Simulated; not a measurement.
**LiHg (Pm-3m): Grüneisen parameters**

Wanted: mode Grüneisen parameters of LiHg (Pm-3m).

Calculated with an electronic-structure code; DFT PBEsol, scalar-relativistic, plane waves, PAW; PAW set soft_1.

The database entry behind the starting cell differs from later determinations by our own check (0.1 to 0.3 % short, probably kX units), so it need not match the best structure at ambient conditions.

### Step 1. The starting structure

It takes space group Pm-3m (No. 221, cubic). Conventional cell: a = 3.257 Å, b = 3.257 Å, c = 3.257 Å, α = 90.00°, β = 90.00°, γ = 90.00°. Nearest to Li lie 8 Hg at 2.82 Å. Nearest to Hg lie 8 Li at 2.82 Å. Farther neighbours are not listed.

### Step 2. Response at finite wavevector

The cell comes from relaxations at this level that are not shown. Stability and thermal properties need the whole zone. Linear response on a 4×4×4 q mesh gives force constants as far as a supercell of that size would.

Contents of input.yaml:

```yaml
crystal:
  lattice:
    - [3.2573152035, 0.0, 0.0]
    - [0.0, 3.2573152035, 0.0]
    - [0.0, 0.0, 3.2573152035]
  atoms:
    - { symbol: Li, position: [0.0, 0.0, 0.0] }
    - { symbol: Hg, position: [0.5, 0.5, 0.5] }
kpoints:
  mp_grid: { grid: [12, 12, 12] }
hamiltonian:
  xc: pbesol
  pseudopotentials: { kind: paw, paw: { folder: soft_1 }, xc_functional: pbe }
scf:
  occupations: { method: methfessel_paxton, width: 0.2 }
output:
  eigenvalues: true
phonons:
  method: dfpt
  qmesh: [4, 4, 4]
  temperatures: { t_max: 1000, t_step: 50 }
  qpath:
    path:
      - [[0.0, 0.0, 0.0], [0.0, 0.5, 0.0], [0.5, 0.5, 0.0], [0.0, 0.0, 0.0], [0.5, 0.5, 0.5], [0.0, 0.5, 0.0]]
      - [[0.5, 0.5, 0.5], [0.5, 0.5, 0.0]]
    npoints: 10
```

Run with:

```console
> dft run input.yaml --threads 4 --pin off --max-ram 10240MiB --backend cpu --events-out ev --progress --plain --runs-dir out
```

Numbers of over 12 decimals in the logs are rounded to 6 here.

Output:

```text
Engine: dft, aarch64-unknown-linux-gnu
Pseudopotentials: kind: paw
Pseudopotential: Li, paw, valence charge 3, recommended cutoff 420 eV (normal), soft_1/Li.paw
Pseudopotential: Hg, paw, valence charge 20, recommended cutoff 420 eV (normal), soft_1/Hg.paw
Functional definition: PBEsol
  exchange = pbesol_x
  correlation = pbesol_c
Crystal: 2 atoms, lattice volume = 34.560 Å³
Basis set: ecut = 420 eV, 691 PW (Γ), exchange–correlation on 48×48×48 points (8 copies of the dense FFT grid, shifted against one another)
Bands: 16, of which v1, the nominal top of the filled ones, is band 12 counted from 1 (11 counted from 0)
Symmetry: 48 space group operations
k-points: 84 of 1728
Non-local potential: Li, projectors of the file, l = 0: 3, l = 1: 2, l = 2: 1
Non-local potential: Hg, projectors of the file, l = 0: 3, l = 1: 2, l = 2: 2, l = 3: 1
PAW form: soft (Blöchl's): semilocal exchange-correlation on the pseudo side does not see the compensation charge
PAW frozen core: Hg, regenerated for the run's functional, and the local potential with it (the file was generated under x = pbe(κ = 0.804, μ = 0.219515), c = pbe(β = 0.066725))
PAW one-centre angular grid: Li, 110 points (default); XC on 64 Gauss nodes
PAW one-centre angular grid: Hg, 590 points (default); XC on 64 Gauss nodes
Initial density: superposition of atomic densities (chi_scale 0.1, normalization cell, long waves kept (reshape's long-wave potential 0.00 eV rms))
Initial wavefunctions: pseudopotential atomic-orbital guess
Functional: x = pbesol(κ = 0.804, μ = 0.123457), c = pbesol(β = 0.046)
SCF iter   1: F=—  HF=-13874.393929 eV  |F-HF|=—  |Δ(HF+E_count)|=         —  Δρ=5.33e-2  dr2=1.69e0  ethr=3.10e-3  ⟨swp⟩=4.2  Hψ=5803  notcnv=0
preconditioner: auto → none  [metal: Δε(μ)=0.031 eV  Ē_g=11.914 eV  σ=0.200 eV  W_gap=0.13  n_scr=6 (ndim 8)  ℏωp=22.8 eV  f_vac=0.000  D(μ)=0.58/eV (n_scr^D=0)  sad-step TF]
SCF iter   2: F=—  HF=-13873.987349 eV  |F-HF|=—  |Δ(HF+E_count)|=   4.07e-1  S|Δr|=    0.00e0  Δρ=2.65e-2  dr2=4.40e-1  ethr=3.10e-3  ⟨swp⟩=2.3  Hψ=2499  notcnv=0  defer=29
SCF iter   3: F=—  HF=-13873.814126 eV  |F-HF|=—  |Δ(HF+E_count)|=   1.73e-1  S|Δr|=    0.00e0  Δρ=2.73e-3  dr2=3.19e-3  ethr=1.91e-3  ⟨swp⟩=2.2  Hψ=2145  notcnv=0  defer=29
SCF iter   4: F=—  HF=-13873.816585 eV  |F-HF|=—  |Δ(HF+E_count)|=   2.46e-3  S|Δr|=    0.00e0  Δρ=1.75e-3  dr2=1.18e-3  ethr=1.39e-5  ⟨swp⟩=2.5  Hψ=2680  notcnv=0  defer=29
SCF iter   5: F=—  HF=-13873.816329 eV  |F-HF|=—  |Δ(HF+E_count)|=   2.56e-4  S|Δr|=    0.00e0  Δρ=1.09e-4  dr2=4.83e-6  ethr=5.14e-6  ⟨swp⟩=2.1  Hψ=1858  notcnv=0  defer=29
SCF iter   6: F=—  HF=-13873.816323 eV  |F-HF|=—  |Δ(HF+E_count)|=   6.53e-6  S|Δr|=    0.00e0  Δρ=2.56e-5  dr2=3.98e-7  ethr=2.10e-8  ⟨swp⟩=2.0  Hψ=2133  notcnv=0  defer=29
SCF iter   7: F=—  HF=-13873.816324 eV  |F-HF|=—  |Δ(HF+E_count)|=   1.18e-6  S|Δr|=    0.00e0  Δρ=4.00e-6  dr2=9.46e-9  ethr=1.73e-9  ⟨swp⟩=2.1  Hψ=1625  notcnv=0  defer=29
SCF iter   8: F=—  HF=-13873.816324 eV  |F-HF|=—  |Δ(HF+E_count)|=   4.03e-9  S|Δr|=    0.00e0  Δρ=3.93e-7  dr2=6.14e-11  ethr=4.11e-11  ⟨swp⟩=2.2  Hψ=1796  notcnv=0  defer=29
SCF iter   9: F=-13873.816324 eV  HF=-13873.816324 eV  |F-HF|=5.46e-12  |Δ(HF+E_count)|=  5.09e-11  S|Δr|=    0.00e0  Δρ=3.48e-8  dr2=2.39e-13  ethr=1.00e-12  ⟨swp⟩=7.2  Hψ=5871  notcnv=0
SCF 1 converged in 9 iterations: F = -13873.816324 eV  dr2 = 2.39e-13
  greatest PAW one-centre occupation: 1.000 electrons in one spin orbital (limit 2), on the Hg atom at site 1 (counted from 0), in its partial waves of l = 0
phonons: the bands overlap, so this run is a metal and interpolates without the dipole-dipole term. If the crystal is really an insulator or semiconductor, its LO-TO splitting is missing
NSCF: frozen V_eff on 84 k-points
NSCF: frozen V_eff on 196 k-points
DFPT response loops at q = (0, 0, 0) (fractional): preconditioner auto → Kerker (q_TF=auto, 2.549 Å⁻¹) (partly filled bands, converged f_vac=0.000); β = 1.00, the filter's whole step (`scf.mixing.beta` (0.50) is not read by the response loops under this deck's `scf.mixing.preconditioner`; to damp them name `kerker` or `kerker_dos`, under which they read `scf.mixing.beta`, and type it under 1.00, their step now; both keys bind the ground state too); Broyden in place of MSR1
NSCF: frozen V_eff on 1176 k-points
DFPT response loops at q = (0, 0, 0.25) (fractional): mixed as the last ones told, above
NSCF: frozen V_eff on 686 k-points
DFPT response loops at q = (0, 0, -0.5) (fractional): mixed as the last ones told, above
NSCF: frozen V_eff on 2016 k-points
DFPT response loops at q = (0, 0.25, 0.25) (fractional): mixed as the last ones told, above
NSCF: frozen V_eff on 1176 k-points
DFPT response loops at q = (0, 0.25, -0.5) (fractional): mixed as the last ones told, above
NSCF: frozen V_eff on 686 k-points
DFPT response loops at q = (0, -0.5, -0.5) (fractional): mixed as the last ones told, above
NSCF: frozen V_eff on 1872 k-points
DFPT response loops at q = (0.25, 0.25, 0.25) (fractional): mixed as the last ones told, above
NSCF: frozen V_eff on 2016 k-points
DFPT response loops at q = (0.25, 0.25, -0.5) (fractional): mixed as the last ones told, above
NSCF: frozen V_eff on 1176 k-points
DFPT response loops at q = (0.25, -0.5, -0.5) (fractional): mixed as the last ones told, above
NSCF: frozen V_eff on 392 k-points
DFPT response loops at q = (-0.5, -0.5, -0.5) (fractional): mixed as the last ones told, above
SCF converged after 9 iterations
Stability not checked: this state was not tested for a lower state beside it, because cold or Methfessel-Paxton smearing, or corrected tetrahedra, fill the levels in a way that the test cannot read (fill_not_monotonic; see scf.lower_state_search)
Free energy (F): -13873.816324 eV
Harris-Foulkes:  -13873.816324 eV  (|F-HF|=5.46e-12)
Internal energy: -13873.817920 eV  (E = F + TS)
E sigma→0 (E₀):  -13873.816723 eV
Entropy (-TS):   0.001596 eV (0.798 meV/atom)
Fermi energy:    11.498423 eV
--- Per-component energies (eV) ---
  E_band       = -524.028672
  E_kinetic    = 592.309831
  E_local      = -2954.421419  (includes V_loc(G=0)·N_el)
  E_nonlocal   = 65.585556
  E_hartree    = 1253.742478
  E_xc         = -218.715095
  E_vxc        = -261.766832  (∫ρ·V_xc dr)
  E_paw        = -9834.924363  (= ΣΔE_a)
  E_vpaw       = -473.221407  (= ΣTr[D̂ρ^β])
  E_aug_tail   = 0.000665  (compensation charges beyond the density's cutoff)
  E_ewald      = -2777.724282
  E_core_change = 0.328710  (= ΣΔE_core)
  E_smearing   = 0.001596  (= −TS)
  E_closure    = -0.000000  (closes the sum)
  Σ components = -13873.816324   (vs F -13873.816324, Δ=0.00e0)
--- Band table (eV; the first three rows and the last of 84) ---
  k-point 0: bands = [... 8 lower, 4.7437, 4.7437, 4.7437, 16.7008, 16.7008, 16.7008, 21.9150, 21.9150]
  k-point 1: bands = [... 8 lower, 4.7103, 4.7103, 4.7466, 15.9847, 16.8522, 16.8522, 21.8899, 22.4126]
  k-point 2: bands = [... 8 lower, 4.6209, 4.6209, 4.7545, 14.4871, 17.2945, 17.2945, 21.8178, 22.6328]
  k-point 83: bands = [... 8 lower, 5.2384, 5.2384, 12.7343, 13.9063, 13.9063, 13.9063, 16.7769, 16.7769]
--- Phonons (Γ-DFPT): 2 representative perturbations + reference (Σ response iterations 6) ---
  ASR residual: 6.221e-6 → 0.000e0 eV/Å²; symmetrization residual: 4.936e-7 eV/Å²
  ASR residual per site (eV/Å²): 6.11e-6 6.22e-6
  Γ frequencies (cm⁻¹): 0.00 0.00 0.00 275.10 275.10 275.10
--- Phonons (arbitrary-q DFPT): 10 irreducible q on the 4×4×4 mesh ---
  q = [0.0000, 0.0000, 0.0000] (star 1, of the zone-centre solve; hermiticity 5.29e-7, symmetrization 1.10e-11): -0.00 0.00 0.00 275.10 275.10 275.10
  q = [0.0000, 0.0000, 0.2500] (star 6, 4 solved perturbations in 1848 linear systems a pass and spin channel, the states on 588 of 1728 k-point pairs; hermiticity 4.14e-7, symmetrization 1.32e-13): 39.57 39.57 49.68 285.29 285.29 305.59
  q = [0.0000, 0.0000, -0.5000] (star 3, 4 solved perturbations in 1078 linear systems a pass and spin channel, the states on 343 of 1728 k-point pairs; hermiticity 6.06e-13, symmetrization 2.65e-12): 52.84 52.84 66.61 296.10 296.10 312.02
  q = [0.0000, 0.2500, 0.2500] (star 12, 4 solved perturbations in 3108 linear systems a pass and spin channel, the states on 1008 of 1728 k-point pairs; hermiticity 3.77e-7, symmetrization 5.60e-13): 27.88 48.18 59.91 286.29 295.17 307.63
  q = [0.0000, 0.2500, -0.5000] (star 12, 6 solved perturbations on 588 of 1728 k-point pairs; hermiticity 1.23e-7, symmetrization 1.09e-13): 44.93 51.62 54.74 285.06 300.76 320.03
  q = [0.0000, -0.5000, -0.5000] (star 3, 4 solved perturbations in 1078 linear systems a pass and spin channel, the states on 343 of 1728 k-point pairs; hermiticity 2.53e-7, symmetrization 9.45e-13): 35.91 35.91 56.37 275.06 316.97 316.97
  q = [0.2500, 0.2500, 0.2500] (star 8, 2 solved perturbations on 936 of 1728 k-point pairs; hermiticity 1.68e-7, symmetrization 3.61e-12): 47.87 47.87 55.42 301.91 303.54 303.54
  q = [0.2500, 0.2500, -0.5000] (star 12, 4 solved perturbations in 3108 linear systems a pass and spin channel, the states on 1008 of 1728 k-point pairs; hermiticity 2.09e-7, symmetrization 2.24e-13): 44.38 50.44 56.73 288.99 308.02 323.42
  q = [0.2500, -0.5000, -0.5000] (star 6, 4 solved perturbations in 1848 linear systems a pass and spin channel, the states on 588 of 1728 k-point pairs; hermiticity 1.40e-7, symmetrization 1.51e-12): 55.31 55.31 55.82 299.09 320.33 320.33
  q = [-0.5000, -0.5000, -0.5000] (star 1, 2 solved perturbations on 196 of 1728 k-point pairs; hermiticity 2.47e-12, symmetrization 1.35e-11): 62.02 62.02 62.02 320.56 320.56 320.56
  sum rule: each row above includes the acoustic sum rule's correction from the zone centre's row sums; it moved no ω² by more than (0.49 cm⁻¹)²
  mesh force constants: q→R imaginary residual 3.39e-18; ASR residual 6.221e-6 → 0.000e0 eV/Å²; symmetrization residual 2.220e-15 eV/Å²
  interpolated dispersion: 62 rows × 6 modes
  density of states and harmonic sums: on the 20×20×20 q-mesh, interpolated from the force constants of a 4×4×4 supercell (no non-analytic term)
  largest difference from the sums on the solved wave vectors: F 1.46e-2 eV, S 1.86e-5 and C_V 4.01e-6 eV/K
  zero-point energy: 0.065249 eV/cell   skipped modes (ω ≤ 0): 3   left out of the sums: 6.25e-5 of the cell's modes: C_V's classical limit lies that fraction below 3 k_B per atom; for a crystal, a wire or a layer, F and S can be off by more, and a phonons.interpolated_qmesh denser along its periods is the remedy for the sampling
```

Elapsed: 2.8 min, on 4 threads of Arm Neoverse V2, shared host; peak memory 1.3 GiB; 11 min of CPU time.

The column dr2 measures how far the density is from self-consistency, as an energy; F and HF (Harris–Foulkes) agree once it is small.

This step gave:

| Property | Result |
| --- | --- |
| volume per atom | 17.28 Å³ |
| gap on the k-mesh | 0 eV |
| sum-rule residual before enforcement | 6.22e-6 eV/Å² |
| lowest frequency on the path | 0 cm⁻¹ |
| point group | m-3m |
| highest frequency on the path or at a solved wavevector | 323.4 cm⁻¹ |
| mean frequency | 175.4 cm⁻¹ |
| Debye temperature (second moment) | 402 K |
| logarithmic mean frequency | 120.1 cm⁻¹ |
| highest optical mode at the zone centre (no LO-TO term) | 275.1 cm⁻¹ |
| lowest optical zone-centre mode | 275.1 cm⁻¹ |
| lowest mode on the q mesh (acoustic modes at Γ apart) | 27.88 cm⁻¹ |
| zero-point energy per atom | 32.62 meV |
| heat capacity at 300 K | 22.91 J/(mol atoms K) |
| vibrational entropy at 300 K | 39.77 J/(mol atoms K) |
| edges of the widest gap between branches, on path and mesh | 66.6, 275.1 cm⁻¹ |

Frequencies (cm⁻¹) solved at each irreducible wavevector; negative means imaginary. Frequencies by wavevector, by row:

| q in reciprocal lattice units | star | mode 1 | mode 2 | mode 3 | mode 4 | mode 5 | mode 6 |
| --- | --- | --- | --- | --- | --- | --- | --- |
| 0 0 0 | 1 | 0 | 0 | 0 | 275.1 | 275.1 | 275.1 |
| 0 0 0.25 | 6 | 39.6 | 39.6 | 49.7 | 285.3 | 285.3 | 305.6 |
| 0 0 -0.5 | 3 | 52.8 | 52.8 | 66.6 | 296.1 | 296.1 | 312 |
| 0 0.25 0.25 | 12 | 27.9 | 48.2 | 59.9 | 286.3 | 295.2 | 307.6 |
| 0 0.25 -0.5 | 12 | 44.9 | 51.6 | 54.7 | 285.1 | 300.8 | 320 |
| 0 -0.5 -0.5 | 3 | 35.9 | 35.9 | 56.4 | 275.1 | 317 | 317 |
| 0.25 0.25 0.25 | 8 | 47.9 | 47.9 | 55.4 | 301.9 | 303.5 | 303.5 |
| 0.25 0.25 -0.5 | 12 | 44.4 | 50.4 | 56.7 | 289 | 308 | 323.4 |
| 0.25 -0.5 -0.5 | 6 | 55.3 | 55.3 | 55.8 | 299.1 | 320.3 | 320.3 |
| -0.5 -0.5 -0.5 | 1 | 62 | 62 | 62 | 320.6 | 320.6 | 320.6 |

Symmetry leaves 10 wavevectors to solve. The lowest mode among them, the acoustic zeros apart, lies at q = (0, 0.25, 0.25) and is real, 27.9 cm⁻¹.

### Step 3. Relaxing at another volume, volume ratio 0.97

The volume is scaled by 0.97 and held; symmetry leaves nothing to relax, so this is a single point. The modes can then be followed against volume.

input.yaml, the sections that differ from step 2:

```yaml
crystal:
  lattice:
    - [3.22441078, 0.0, 0.0]
    - [0.0, 3.22441078, 0.0]
    - [0.0, 0.0, 3.22441078]
  atoms:
    - { symbol: Li, position: [0.0, 0.0, 0.0] }
    - { symbol: Hg, position: [0.5, 0.5, 0.5] }
output:
  forces: true
  stress: true
  eigenvalues: true
# kpoints, hamiltonian, scf: as in step 2
# phonons: removed
```

Output:

```text
[...]
Crystal: 2 atoms, lattice volume = 33.524 Å³
Basis set: ecut = 420 eV, 691 PW (Γ), exchange–correlation on 48×48×48 points (8 copies of the dense FFT grid, shifted against one another)
Bands: 16, of which v1, the nominal top of the filled ones, is band 12 counted from 1 (11 counted from 0)
Symmetry: 48 space group operations
[...]
k-points: 84 of 1728
[...]
--- Band table (eV; the first three rows and the last of 84) ---
  k-point 0: bands = [... 8 lower, 5.1757, 5.1757, 5.1757, 17.2355, 17.2355, 17.2355, 22.5813, 22.5813]
  k-point 1: bands = [... 8 lower, 5.1399, 5.1399, 5.1788, 16.5189, 17.3919, 17.3919, 22.5478, 23.1059]
  k-point 2: bands = [... 8 lower, 5.0442, 5.0442, 5.1873, 15.0099, 17.8485, 17.8485, 22.4522, 23.4118]
  k-point 83: bands = [... 8 lower, 5.6988, 5.6988, 13.4115, 14.3960, 14.3960, 14.3960, 17.3581, 17.3581]
[key lines of the parts left out:]
SCF converged after 7 iterations
Free energy (F): -13873.812091 eV
Fermi energy:    11.960089 eV
P = ⅓ Tr σ = 1.3372 GPa (13.372 kbar)
```

Elapsed: 0.71 s, on 4 threads; peak memory 0.32 GiB; 2.2 s of CPU time.

Numbers from this step:

```
pressure        : 1.337 GPa
volume per atom : 16.76 Å³
```

The run ends at a pressure of 1.34 GPa.

### Step 4. Phonons at the other volume, volume ratio 0.97

The phonons are repeated at this volume on the same k and q meshes.

input.yaml, the sections that differ from step 3:

```yaml
output:
  eigenvalues: true
phonons:
  method: dfpt
  qmesh: [4, 4, 4]
  temperatures: { t_max: 1000, t_step: 50 }
  qpath:
    path:
      - [[0.0, 0.0, 0.0], [0.0, 0.5, 0.0], [0.5, 0.5, 0.0], [0.0, 0.0, 0.0], [0.5, 0.5, 0.5], [0.0, 0.5, 0.0]]
      - [[0.5, 0.5, 0.5], [0.5, 0.5, 0.0]]
    npoints: 10
# crystal, kpoints, hamiltonian, scf: as in step 3
```

Output:

```text
[...]
Crystal: 2 atoms, lattice volume = 33.524 Å³
Basis set: ecut = 420 eV, 691 PW (Γ), exchange–correlation on 48×48×48 points (8 copies of the dense FFT grid, shifted against one another)
Bands: 16, of which v1, the nominal top of the filled ones, is band 12 counted from 1 (11 counted from 0)
Symmetry: 48 space group operations
k-points: 84 of 1728
[...]
SCF iter   1: F=—  HF=-13874.412725 eV  |F-HF|=—  |Δ(HF+E_count)|=         —  Δρ=5.55e-2  dr2=1.76e0  ethr=3.10e-3  ⟨swp⟩=4.2  Hψ=5794  notcnv=0
[...]
SCF iter   9: F=-13873.812091 eV  HF=-13873.812091 eV  |F-HF|=1.09e-11  |Δ(HF+E_count)|=  5.46e-11  S|Δr|=    0.00e0  Δρ=2.81e-8  dr2=1.54e-13  ethr=1.00e-12  ⟨swp⟩=7.2  Hψ=5968  notcnv=0
SCF 1 converged in 9 iterations: F = -13873.812091 eV  dr2 = 1.54e-13
[...]
NSCF: frozen V_eff on 84 k-points
[...]
SCF converged after 9 iterations
[...]
Free energy (F): -13873.812091 eV
[...]
Internal energy: -13873.813836 eV  (E = F + TS)
E sigma→0 (E₀):  -13873.812527 eV
Entropy (-TS):   0.001745 eV (0.873 meV/atom)
Fermi energy:    11.960064 eV
[...]
--- Band table (eV; the first three rows and the last of 84) ---
  k-point 0: bands = [... 8 lower, 5.1756, 5.1756, 5.1756, 17.2354, 17.2354, 17.2354, 22.5813, 22.5813]
  k-point 1: bands = [... 8 lower, 5.1398, 5.1398, 5.1787, 16.5188, 17.3919, 17.3919, 22.5477, 23.1059]
  k-point 2: bands = [... 8 lower, 5.0441, 5.0441, 5.1872, 15.0099, 17.8485, 17.8485, 22.4522, 23.4118]
  k-point 83: bands = [... 8 lower, 5.6986, 5.6986, 13.4114, 14.3959, 14.3959, 14.3959, 17.3581, 17.3581]
[...]
ASR residual: 5.724e-6 → 0.000e0 eV/Å²; symmetrization residual: 1.851e-7 eV/Å²
  ASR residual per site (eV/Å²): 5.72e-6 3.88e-6
  Γ frequencies (cm⁻¹): 0.00 0.00 0.00 290.26 290.26 290.26
--- Phonons (arbitrary-q DFPT): 10 irreducible q on the 4×4×4 mesh ---
[...]
interpolated dispersion: 62 rows × 6 modes
[...]
```

The job ended after 2.8 min (4 threads; peak memory 1.3 GiB).

This step gave:

* sum-rule residual before enforcement: 5.72e-6 eV/Å²
* highest frequency on the path or at a solved wavevector: 338.3 cm⁻¹
* mean frequency: 184.7 cm⁻¹
* Debye temperature (second moment): 423 K
* logarithmic mean frequency: 127.4 cm⁻¹
* highest optical mode at the zone centre (no LO-TO term): 290.3 cm⁻¹
* lowest optical zone-centre mode: 290.3 cm⁻¹
* lowest mode on the q mesh (acoustic modes at Γ apart): 30.76 cm⁻¹
* zero-point energy per atom: 34.35 meV
* heat capacity at 300 K: 22.72 J/(mol atoms K)
* vibrational entropy at 300 K: 38.41 J/(mol atoms K)
* edges of the widest gap between branches, on path and mesh: 72, 289.8 cm⁻¹

Frequencies (cm⁻¹) solved at each irreducible wavevector; negative means imaginary. Frequencies by wavevector, by row:

| q in reciprocal lattice units | star | mode 1 | mode 2 | mode 3 | mode 4 | mode 5 | mode 6 |
| --- | --- | --- | --- | --- | --- | --- | --- |
| 0 0 0 | 1 | 0 | 0 | 0 | 290.3 | 290.3 | 290.3 |
| 0 0 0.25 | 6 | 41.6 | 41.6 | 53.8 | 300.1 | 300.1 | 321.7 |
| 0 0 -0.5 | 3 | 55.7 | 55.7 | 72 | 310.9 | 310.9 | 327.2 |
| 0 0.25 0.25 | 12 | 30.8 | 50.8 | 63.7 | 301 | 310.3 | 322.7 |
| 0 0.25 -0.5 | 12 | 47.8 | 56.7 | 57.5 | 299.9 | 315.8 | 335.6 |
| 0 -0.5 -0.5 | 3 | 40.6 | 40.6 | 59.2 | 289.8 | 332.2 | 332.2 |
| 0.25 0.25 0.25 | 8 | 51 | 51 | 58.7 | 316.2 | 318.7 | 318.7 |
| 0.25 0.25 -0.5 | 12 | 47.1 | 55.3 | 60.3 | 303.6 | 323.6 | 338.3 |
| 0.25 -0.5 -0.5 | 6 | 59.7 | 59.9 | 59.9 | 314 | 335.8 | 335.8 |
| -0.5 -0.5 -0.5 | 1 | 67.4 | 67.4 | 67.4 | 336.9 | 336.9 | 336.9 |

The highest optical mode at the zone centre (no LO-TO term) is 290.3 cm⁻¹, +15.2 cm⁻¹ against the base run.

[end of part 1 of 2]

[Logs are printed without paths, hosts, clocks, repeated set-up lines and the standing remarks that a program may print on its own settings, such as how far it seeks lower states.]

[Hosts, paths, dates, database ids (printed as entryN), source tags and the programs' standing remarks are cut or masked in the printed files.]
